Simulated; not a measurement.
# HgSe (F-43m): Grüneisen parameters

Aim: how the phonons of HgSe (F-43m) shift with volume, and the thermal expansion that follows.

Program: an electronic-structure code. Level of theory: DFT PBEsol, scalar-relativistic, plane waves, PAW; PAW set soft_1. Results are calculated unless marked as measured.

### Step 1. Starting point

It takes space group F-43m (No. 216, cubic). The conventional cell has a = 6.133 Å, b = 6.133 Å, c = 6.133 Å, α = 90.00°, β = 90.00°, γ = 90.00°. Nearest to Hg lie 4 Se at 2.66 Å. Se has 4 Hg at 2.66 Å nearest. Farther neighbours and most contacts between anions are not listed.

### Step 2. The dispersion

The cell comes from relaxations at this level that are not shown. Stability and thermal properties need the whole zone. Linear response on a 4×4×4 q mesh gives force constants as far as a supercell of that size would.

input.yaml

```yaml
crystal:
  lattice:
    - [0.0, 3.0663156593, 3.0663156593]
    - [3.0663156593, 0.0, 3.0663156593]
    - [3.0663156593, 3.0663156593, 0.0]
  atoms:
    - { symbol: Hg, position: [0.0, 0.0, 0.0] }
    - { symbol: Se, position: [0.25, 0.25, 0.25] }
kpoints:
  mp_grid: { grid: [12, 12, 12] }
hamiltonian:
  xc: pbesol
  pseudopotentials: { kind: paw, paw: { folder: soft_1 }, xc_functional: pbe }
scf:
  occupations: { method: methfessel_paxton, width: 0.2 }
output:
  eigenvalues: true
phonons:
  method: dfpt
  qmesh: [4, 4, 4]
  temperatures: { t_max: 1000, t_step: 50 }
  qpath:
    path:
      - [[0.0, 0.0, 0.0], [-0.5, -0.5, 0.0], [-0.375, -0.375, 0.25]]
      - [[-0.375, 0.0, 0.375], [0.0, 0.0, 0.0], [0.0, 0.0, 0.5], [-0.5, -0.25, 0.25], [-0.5, -0.5, 0.0]]
    npoints: 10
```

Run with:

```bash
dft run input.yaml --threads 4 --pin off --max-ram 10240MiB --backend cpu --events-out ev --progress --plain --runs-dir out
```

Numbers of over 12 decimals in the logs are rounded to 6 here.

Output:

```text
Warning: phonons: the dynamical matrix that this run interpolates holds no multipole term above the dipole-dipole one, and a site of this crystal is no centre of inversion, so its interpolated transverse optical and acoustic branches and sound speeds can stay off near Gamma, and the density of states and the thermodynamics with them. What a run solves at a wave vector of phonons.qpoints, Gamma apart, where the deck admits one, is free of this, and under fd what a larger phonons.supercell samples
Engine: dft, aarch64-unknown-linux-gnu
Pseudopotentials: kind: paw
Pseudopotential: Hg, paw, valence charge 20, recommended cutoff 420 eV (normal), soft_1/Hg.paw
Pseudopotential: Se, paw, valence charge 16, recommended cutoff 420 eV (normal), soft_1/Se.paw
Functional definition: PBEsol
  exchange = pbesol_x
  correlation = pbesol_c
Crystal: 2 atoms, lattice volume = 57.661 Å³
Basis set: ecut = 420 eV, 1139 PW (Γ), exchange–correlation on 60×60×60 points (8 copies of the dense FFT grid, shifted against one another)
Bands: 22, of which v1, the nominal top of the filled ones, is band 18 counted from 1 (17 counted from 0)
Symmetry: 24 space group operations
k-points: 72 of 1728 (time reversal used)
Non-local potential: Hg, projectors of the file, l = 0: 3, l = 1: 2, l = 2: 2, l = 3: 1
Non-local potential: Se, projectors of the file, l = 0: 2, l = 1: 2, l = 2: 3, l = 3: 1
PAW form: soft (Blöchl's): semilocal exchange-correlation on the pseudo side does not see the compensation charge
PAW frozen core: Hg, regenerated for the run's functional, and the local potential with it (the file was generated under x = pbe(κ = 0.804, μ = 0.219515), c = pbe(β = 0.066725))
PAW frozen core: Se, regenerated for the run's functional, and the local potential with it (the file was generated under x = pbe(κ = 0.804, μ = 0.219515), c = pbe(β = 0.066725))
PAW one-centre angular grid: Hg, 590 points (default); XC on 64 Gauss nodes
PAW one-centre angular grid: Se, 590 points (default); XC on 64 Gauss nodes
Initial density: superposition of atomic densities (chi_scale 0.1, normalization cell, long waves kept (reshape's long-wave potential 0.00 eV rms))
Initial wavefunctions: pseudopotential atomic-orbital guess
Functional: x = pbesol(κ = 0.804, μ = 0.123457), c = pbesol(β = 0.046)
SCF iter   1: F=—  HF=-19094.759544 eV  |F-HF|=—  |Δ(HF+E_count)|=         —  Δρ=3.00e-2  dr2=4.34e-1  ethr=3.10e-3  ⟨swp⟩=5.0  Hψ=6504  notcnv=0
preconditioner: auto → none  [insulator: Δε(μ)=0.298 eV  Ē_g=11.306 eV  σ=0.200 eV  W_gap=0.74  n_scr=14 (ndim 8)  ℏωp=20.7 eV  f_vac=0.184  D(μ)=0.06/eV (n_scr^D=0)  ε∞_Penn≈4.4]
SCF iter   2: F=—  HF=-19094.621946 eV  |F-HF|=—  |Δ(HF+E_count)|=   1.38e-1  S|Δr|=    0.00e0  Δρ=1.38e-2  dr2=8.95e-2  ethr=1.21e-3  ⟨swp⟩=2.0  Hψ=3097  notcnv=0
SCF iter   3: F=—  HF=-19094.599618 eV  |F-HF|=—  |Δ(HF+E_count)|=   2.23e-2  S|Δr|=    0.00e0  Δρ=6.35e-3  dr2=1.21e-2  ethr=2.49e-4  ⟨swp⟩=2.6  Hψ=2991  notcnv=0
SCF iter   4: F=—  HF=-19094.597273 eV  |F-HF|=—  |Δ(HF+E_count)|=   2.34e-3  S|Δr|=    0.00e0  Δρ=2.63e-3  dr2=2.31e-3  ethr=3.36e-5  ⟨swp⟩=2.5  Hψ=2704  notcnv=0
SCF iter   5: F=—  HF=-19094.596775 eV  |F-HF|=—  |Δ(HF+E_count)|=   4.98e-4  S|Δr|=    0.00e0  Δρ=5.50e-4  dr2=7.37e-5  ethr=6.40e-6  ⟨swp⟩=2.0  Hψ=2233  notcnv=0
SCF iter   6: F=—  HF=-19094.596780 eV  |F-HF|=—  |Δ(HF+E_count)|=   4.80e-6  S|Δr|=    0.00e0  Δρ=7.48e-5  dr2=1.40e-6  ethr=2.05e-7  ⟨swp⟩=2.4  Hψ=2833  notcnv=0
SCF iter   7: F=—  HF=-19094.596781 eV  |F-HF|=—  |Δ(HF+E_count)|=   1.28e-6  S|Δr|=    0.00e0  Δρ=6.01e-6  dr2=1.12e-8  ethr=3.88e-9  ⟨swp⟩=2.0  Hψ=2695  notcnv=0
SCF iter   8: F=—  HF=-19094.596781 eV  |F-HF|=—  |Δ(HF+E_count)|=   5.78e-9  S|Δr|=    0.00e0  Δρ=9.26e-7  dr2=2.90e-10  ethr=3.10e-11  ⟨swp⟩=2.0  Hψ=2831  notcnv=0
SCF iter   9: F=-19094.596781 eV  HF=-19094.596781 eV  |F-HF|=1.09e-11  |Δ(HF+E_count)|=  6.77e-10  S|Δr|=    0.00e0  Δρ=8.10e-8  dr2=5.65e-12  ethr=1.00e-12  ⟨swp⟩=4.6  Hψ=8169  notcnv=0
SCF 1 converged in 9 iterations: F = -19094.596781 eV  dr2 = 5.65e-12
  greatest PAW one-centre occupation: 1.000 electrons in one spin orbital (limit 2), on the Hg atom at site 0 (counted from 0), in its partial waves of l = 0
Initial density: read from a saved state, or passed on in memory by an earlier SCF of this step, an earlier step, the calling program or the single point that the run made first
iter 1 solved again at ethr=8.89e-8 eV; its pass at ethr=3.10e-3 eV (dr2=3.20e-5 eV) is discarded
SCF iter   1: F=—  HF=-19094.596779 eV  |F-HF|=—  |Δ(HF+E_count)|=         —  Δρ=3.27e-7  dr2=2.78e-11  ethr=8.89e-8  ⟨swp⟩=3.0  Hψ=11333  notcnv=0
eigensolver tolerance schedule: the retry pair's looser diagonalisation over-reported the residual by 1149591.76 of it (diagonalisation noise at an unbounded share of the residual, at the tolerance the schedule requests for it); recorded, not acted on — ethr = c·dr2/N_el stays at c = 1.0e-1
preconditioner: auto → none  [insulator: Δε(μ)=0.324 eV  Ē_g=11.106 eV  σ=0.200 eV  W_gap=0.73  n_scr=14 (ndim 8)  ℏωp=20.7 eV  f_vac=0.192  D(μ)=0.06/eV (n_scr^D=0)  ε∞_Penn≈4.5]
SCF iter   2: F=—  HF=-19094.596781 eV  |F-HF|=—  |Δ(HF+E_count)|=   1.69e-6  S|Δr|=    0.00e0  Δρ=1.83e-7  dr2=1.27e-11  ethr=1.00e-12  ⟨swp⟩=3.5  Hψ=4074  notcnv=0
SCF iter   3: F=-19094.596781 eV  HF=-19094.596781 eV  |F-HF|=3.64e-12  |Δ(HF+E_count)|=  3.64e-12  S|Δr|=    0.00e0  Δρ=1.25e-7  dr2=6.10e-12  ethr=1.00e-12  ⟨swp⟩=4.1  Hψ=4491  notcnv=0
SCF 2 converged in 3 iterations: F = -19094.596781 eV  dr2 = 6.10e-12
k-points: 280 of 1728 (irreducible under 4 space group operations, time reversal used)
iter 1 solved again at ethr=8.50e-8 eV; its pass at ethr=3.10e-3 eV (dr2=3.06e-5 eV) is discarded
SCF iter   1: F=—  HF=-19094.597038 eV  |F-HF|=—  |Δ(HF+E_count)|=         —  Δρ=1.96e-6  dr2=1.43e-9  ethr=8.50e-8  ⟨swp⟩=3.0  Hψ=41451  notcnv=0  defer=554
eigensolver tolerance schedule: the retry pair's looser diagonalisation over-reported the residual by 21466.40 of it (diagonalisation noise at 1.43 of the residual, at the tolerance the schedule requests for it); recorded, not acted on — ethr = c·dr2/N_el stays at c = 1.0e-1
preconditioner: auto → none  [insulator: Δε(μ)=0.000 eV  Ē_g=11.106 eV  n_scr=14 (ndim 8)  ℏωp=20.7 eV  f_vac=0.192  ε∞_Penn≈4.5]
SCF iter   2: F=—  HF=-19094.597039 eV  |F-HF|=—  |Δ(HF+E_count)|=   1.38e-6  Δρ=8.50e-7  dr2=2.07e-10  ethr=3.96e-12  ⟨swp⟩=3.0  Hψ=13930  notcnv=0  defer=387
SCF iter   3: F=-19094.597039 eV  HF=-19094.597039 eV  |F-HF|=7.28e-12  |Δ(HF+E_count)|=  6.91e-11  Δρ=2.09e-7  dr2=2.00e-11  ethr=1.00e-12  ⟨swp⟩=5.3  Hψ=19224  notcnv=0
WARN: a fill by count may have filled part of one level: at k-index 0 the highest filled band, 8.133537 eV, and the lowest empty band, 8.133537 eV, stand 5.329e-15 eV apart, within the solve's uncertainty, 1.000e-5 eV. If they are one level, whatever splits it, however little, can move the result. A smearing (`scf.occupations.method` with a `width`) well over the split that the run's distortions make, where the deck  [...]
SCF 3 converged in 3 iterations: F = -19094.597039 eV  dr2 = 2.00e-11
NSCF: frozen V_eff on 89 k-points
phonons: the run's symmetry doesn't show that the Born effective charges vanish, and it interpolates frequencies without the dipole-dipole term. In a polar insulator or semiconductor they then lack LO-TO splitting, and the branches near Gamma, sound speeds, density of states, thermodynamics and thermal conductivity can be off. Where the input admits it, phonons.dielectric: true or phonons.non_analytic_term supplies t [...]
NSCF: frozen V_eff on 72 k-points
NSCF: frozen V_eff on 163 k-points
DFPT response loops at q = (0, 0, 0) (fractional): preconditioner auto → none (partly filled bands, converged f_vac=0.192); β = 0.50; Broyden in place of MSR1
NSCF: frozen V_eff on 1872 k-points
DFPT response loops at q = (0, 0, 0.25) (fractional): mixed as the last ones told, above
NSCF: frozen V_eff on 952 k-points
DFPT response loops at q = (0, 0, -0.5) (fractional): mixed as the last ones told, above
NSCF: frozen V_eff on 1020 k-points
DFPT response loops at q = (0, 0.25, 0.25) (fractional): mixed as the last ones told, above
NSCF: frozen V_eff on 3456 k-points
DFPT response loops at q = (0, 0.25, -0.5) (fractional): mixed as the last ones told, above
NSCF: frozen V_eff on 1872 k-points
DFPT response loops at q = (0, 0.25, -0.25) (fractional): mixed as the last ones told, above
NSCF: frozen V_eff on 560 k-points
DFPT response loops at q = (0, -0.5, -0.5) (fractional): mixed as the last ones told, above
NSCF: frozen V_eff on 1020 k-points
DFPT response loops at q = (0.25, -0.5, -0.25) (fractional): mixed as the last ones told, above
SCF converged after 9 iterations
Stability not checked: this state was not tested for a lower state beside it, because cold or Methfessel-Paxton smearing, or corrected tetrahedra, fill the levels in a way that the test cannot read (fill_not_monotonic; see scf.lower_state_search)
Free energy (F): -19094.596781 eV
Harris-Foulkes:  -19094.596781 eV  (|F-HF|=1.09e-11)
Internal energy: -19094.597558 eV  (E = F + TS)
E sigma→0 (E₀):  -19094.596975 eV
Entropy (-TS):   0.000777 eV (0.388 meV/atom)
Fermi energy:    8.181989 eV
Step filling:    the computed levels leave a gap of 0.0000 eV = 0.0 smearing widths at the electron count; against every level under it full and every level over it empty, smearing changes F+E_penalty+E_count by +0.258 meV and its σ→0 estimate by +0.064 meV
--- Per-component energies (eV) ---
  E_band       = -894.375491
  E_kinetic    = 685.060427
  E_local      = -6050.275942  (includes V_loc(G=0)·N_el)
  E_nonlocal   = -265.737324
  E_hartree    = 2860.555302
  E_xc         = -292.542639
  E_vxc        = -338.091371  (∫ρ·V_xc dr)
  E_paw        = -11899.382732  (= ΣΔE_a)
  E_vpaw       = -646.441792  (= ΣTr[D̂ρ^β])
  E_aug_tail   = 0.000021  (compensation charges beyond the density's cutoff)
  E_ewald      = -4133.611832
  E_core_change = 1.337162  (= ΣΔE_core)
  E_smearing   = 0.000777  (= −TS)
  E_closure    = 0.000000  (closes the sum)
  Σ components = -19094.596781   (vs F -19094.596781, Δ=0.00e0)
--- Band table (eV; the first three rows and the last of 72) ---
  k-point 0: bands = [... 14 lower, 1.8253, 7.0702, 8.1335, 8.1335, 8.1335, 13.5955, 13.5955, 13.5955]
  k-point 1: bands = [... 14 lower, 1.8240, 6.6258, 8.0627, 8.0627, 8.4573, 13.3659, 13.6953, 13.6953]
  k-point 2: bands = [... 14 lower, 1.8228, 5.8083, 7.8776, 7.8776, 8.8863, 13.1594, 13.9373, 13.9373]
  k-point 71: bands = [... 14 lower, 2.4013, 2.9405, 5.4893, 5.7853, 11.6455, 13.1813, 14.1063, 15.4808]
--- Phonons (Γ-DFPT): 2 representative perturbations + reference (Σ response iterations 6) ---
  ASR residual: 2.532e-5 → 0.000e0 eV/Å²; symmetrization residual: 3.715e-6 eV/Å²
  ASR residual per site (eV/Å²): 2.53e-5 1.11e-5
  Γ frequencies (cm⁻¹): 0.00 0.00 0.00 124.15 124.15 124.15
--- Phonons (arbitrary-q DFPT): 8 irreducible q on the 4×4×4 mesh ---
  q = [0.0000, 0.0000, 0.0000] (star 1, of the zone-centre solve; hermiticity 2.31e-6, symmetrization 1.60e-11): -0.00 -0.00 0.00 124.15 124.15 124.15
  q = [0.0000, 0.0000, 0.2500] (star 8, 2 solved perturbations on 936 of 1728 k-point pairs; hermiticity 1.85e-6, symmetrization 5.07e-12): 19.38 19.38 64.89 137.69 137.69 167.08
  q = [0.0000, 0.0000, -0.5000] (star 4, 2 solved perturbations on 476 of 1728 k-point pairs; hermiticity 6.52e-7, symmetrization 7.22e-12): 21.34 21.34 85.70 146.64 146.64 175.61
  q = [0.0000, 0.2500, 0.2500] (star 6, 4 solved perturbations in 1608 linear systems a pass and spin channel, the states on 510 of 1728 k-point pairs; hermiticity 3.73e-6, symmetrization 7.76e-13): 24.42 24.42 67.76 149.55 149.55 164.14
  q = [0.0000, 0.2500, -0.5000] (star 24, 4 solved perturbations in 5328 linear systems a pass and spin channel, the states on 1728 of 1728 k-point pairs; hermiticity 1.05e-6, symmetrization 1.37e-12): 22.10 29.58 85.92 157.67 159.13 174.80
  q = [0.0000, 0.2500, -0.2500] (star 12, 4 solved perturbations in 2892 linear systems a pass and spin channel, the states on 936 of 1728 k-point pairs; hermiticity 1.99e-6, symmetrization 1.88e-12): 22.42 31.48 79.89 148.71 158.69 174.09
  q = [0.0000, -0.5000, -0.5000] (star 3, 4 solved perturbations in 886 linear systems a pass and spin channel, the states on 280 of 1728 k-point pairs; hermiticity 5.37e-6, symmetrization 9.64e-13): 17.84 17.84 96.02 165.75 166.11 166.11
  q = [0.2500, -0.5000, -0.2500] (star 6, 4 solved perturbations in 1544 linear systems a pass and spin channel, the states on 510 of 1728 k-point pairs; hermiticity 1.84e-6, symmetrization 2.60e-12): 23.64 31.37 89.55 159.08 169.24 175.72
  sum rule: each row above includes the acoustic sum rule's correction from the zone centre's row sums; it moved no ω² by more than (0.20 cm⁻¹)²
  mesh force constants: q→R imaginary residual 1.85e-18; ASR residual 2.532e-5 → 0.000e0 eV/Å²; symmetrization residual 5.329e-15 eV/Å²
  interpolated dispersion: 62 rows × 6 modes
  density of states and harmonic sums: on the 20×20×20 q-mesh, interpolated from the force constants of a 4×4×4 supercell (no non-analytic term)
  largest difference from the sums on the solved wave vectors: F 1.42e-2 eV, S 1.83e-5 and C_V 4.01e-6 eV/K
  zero-point energy: 0.037713 eV/cell   skipped modes (ω ≤ 0): 3   left out of the sums: 6.25e-5 of the cell's modes: C_V's classical limit lies that fraction below 3 k_B per atom; for a crystal, a wire or a layer, F and S can be off by more, and a phonons.interpolated_qmesh denser along its periods is the remedy for the sampling
```

Run time: 8.7 min. Hardware: 4 threads of Arm Neoverse V1, shared host; peak memory 4.3 GiB; 34 min of CPU time.

This step gave:

* volume per atom: 28.83 Å³
* gap on the k-mesh: 0 eV
* sum-rule residual before enforcement: 2.53e-5 eV/Å²
* lowest frequency on the path: 0 cm⁻¹
* point group: -43m
* highest frequency on the path or at a solved wavevector: 178.1 cm⁻¹
* mean frequency: 101.4 cm⁻¹
* Debye temperature (second moment): 221 K
* logarithmic mean frequency: 75.5 cm⁻¹
* highest optical mode at the zone centre (no LO-TO term): 124.2 cm⁻¹
* lowest optical zone-centre mode: 124.2 cm⁻¹
* lowest mode on the q mesh (acoustic modes at Γ apart): 17.84 cm⁻¹
* zero-point energy per atom: 18.86 meV
* heat capacity at 300 K: 24.29 J/(mol atoms K)
* vibrational entropy at 300 K: 50.60 J/(mol atoms K)
* edges of the widest gap between branches, on path and mesh: 96, 124.1 cm⁻¹

Frequencies (cm⁻¹) solved at each irreducible wavevector; negative means imaginary. Frequencies by wavevector, by row:

| q in reciprocal lattice units | star | mode 1 | mode 2 | mode 3 | mode 4 | mode 5 | mode 6 |
| --- | --- | --- | --- | --- | --- | --- | --- |
| 0 0 0 | 1 | 0 | 0 | 0 | 124.2 | 124.2 | 124.2 |
| 0 0 0.25 | 8 | 19.4 | 19.4 | 64.9 | 137.7 | 137.7 | 167.1 |
| 0 0 -0.5 | 4 | 21.3 | 21.3 | 85.7 | 146.6 | 146.6 | 175.6 |
| 0 0.25 0.25 | 6 | 24.4 | 24.4 | 67.8 | 149.6 | 149.6 | 164.1 |
| 0 0.25 -0.5 | 24 | 22.1 | 29.6 | 85.9 | 157.7 | 159.1 | 174.8 |
| 0 0.25 -0.25 | 12 | 22.4 | 31.5 | 79.9 | 148.7 | 158.7 | 174.1 |
| 0 -0.5 -0.5 | 3 | 17.8 | 17.8 | 96 | 165.8 | 166.1 | 166.1 |
| 0.25 -0.5 -0.25 | 6 | 23.6 | 31.4 | 89.5 | 159.1 | 169.2 | 175.7 |

Symmetry leaves 8 wavevectors to solve. The lowest mode among them, the acoustic zeros apart, lies at q = (0, -0.5, -0.5) and is real, 17.8 cm⁻¹.

### Step 3. Relaxing at another volume, volume ratio 0.97

The volume is scaled by 0.97 and held; symmetry leaves nothing to relax, so this is a single point. The modes can then be followed against volume.

input.yaml, the sections that differ from step 2:

```yaml
crystal:
  lattice:
    - [0.0, 3.0353406561, 3.0353406561]
    - [3.0353406561, 0.0, 3.0353406561]
    - [3.0353406561, 3.0353406561, 0.0]
  atoms:
    - { symbol: Hg, position: [0.0, 0.0, 0.0] }
    - { symbol: Se, position: [0.25, 0.25, 0.25] }
output:
  forces: true
  stress: true
  eigenvalues: true
# kpoints, hamiltonian, scf: as in step 2
# phonons: removed
```

Output:

```text
[...]
Crystal: 2 atoms, lattice volume = 55.931 Å³
Basis set: ecut = 420 eV, 1067 PW (Γ), exchange–correlation on 60×60×60 points (8 copies of the dense FFT grid, shifted against one another)
Bands: 22, of which v1, the nominal top of the filled ones, is band 18 counted from 1 (17 counted from 0)
Symmetry: 24 space group operations
[...]
k-points: 72 of 1728 (time reversal used)
[...]
--- Band table (eV; the first three rows and the last of 72) ---
  k-point 0: bands = [... 14 lower, 2.1926, 7.6041, 8.6330, 8.6330, 8.6330, 14.0561, 14.0561, 14.0561]
  k-point 1: bands = [... 14 lower, 2.1911, 7.1352, 8.5575, 8.5575, 8.9707, 13.8289, 14.1604, 14.1604]
  k-point 2: bands = [... 14 lower, 2.1897, 6.2816, 8.3605, 8.3605, 9.4042, 13.6355, 14.4129, 14.4129]
  k-point 71: bands = [... 14 lower, 2.8205, 3.2647, 5.8225, 6.1648, 12.2376, 13.6590, 14.6305, 15.9495]
[key lines of the parts left out:]
SCF converged after 7 iterations
Free energy (F): -19094.587889 eV
Fermi energy:    8.681229 eV
P = ⅓ Tr σ = 1.6987 GPa (16.987 kbar)
```

Elapsed: 2.3 s, on 4 threads; peak memory 0.42 GiB; 8.2 s of CPU time.

This step gave:

```
pressure        : 1.699 GPa
volume per atom : 27.97 Å³
```

The run ends at a pressure of 1.70 GPa.

(Continued in part 2 of 2.)

[Logs are printed without paths, hosts, clocks, repeated set-up lines and the standing remarks that a program may print on its own settings, such as how far it seeks lower states.]

[Hosts, paths, dates, database ids (printed as entryN), source tags and the programs' standing remarks are cut or masked in the printed files.]
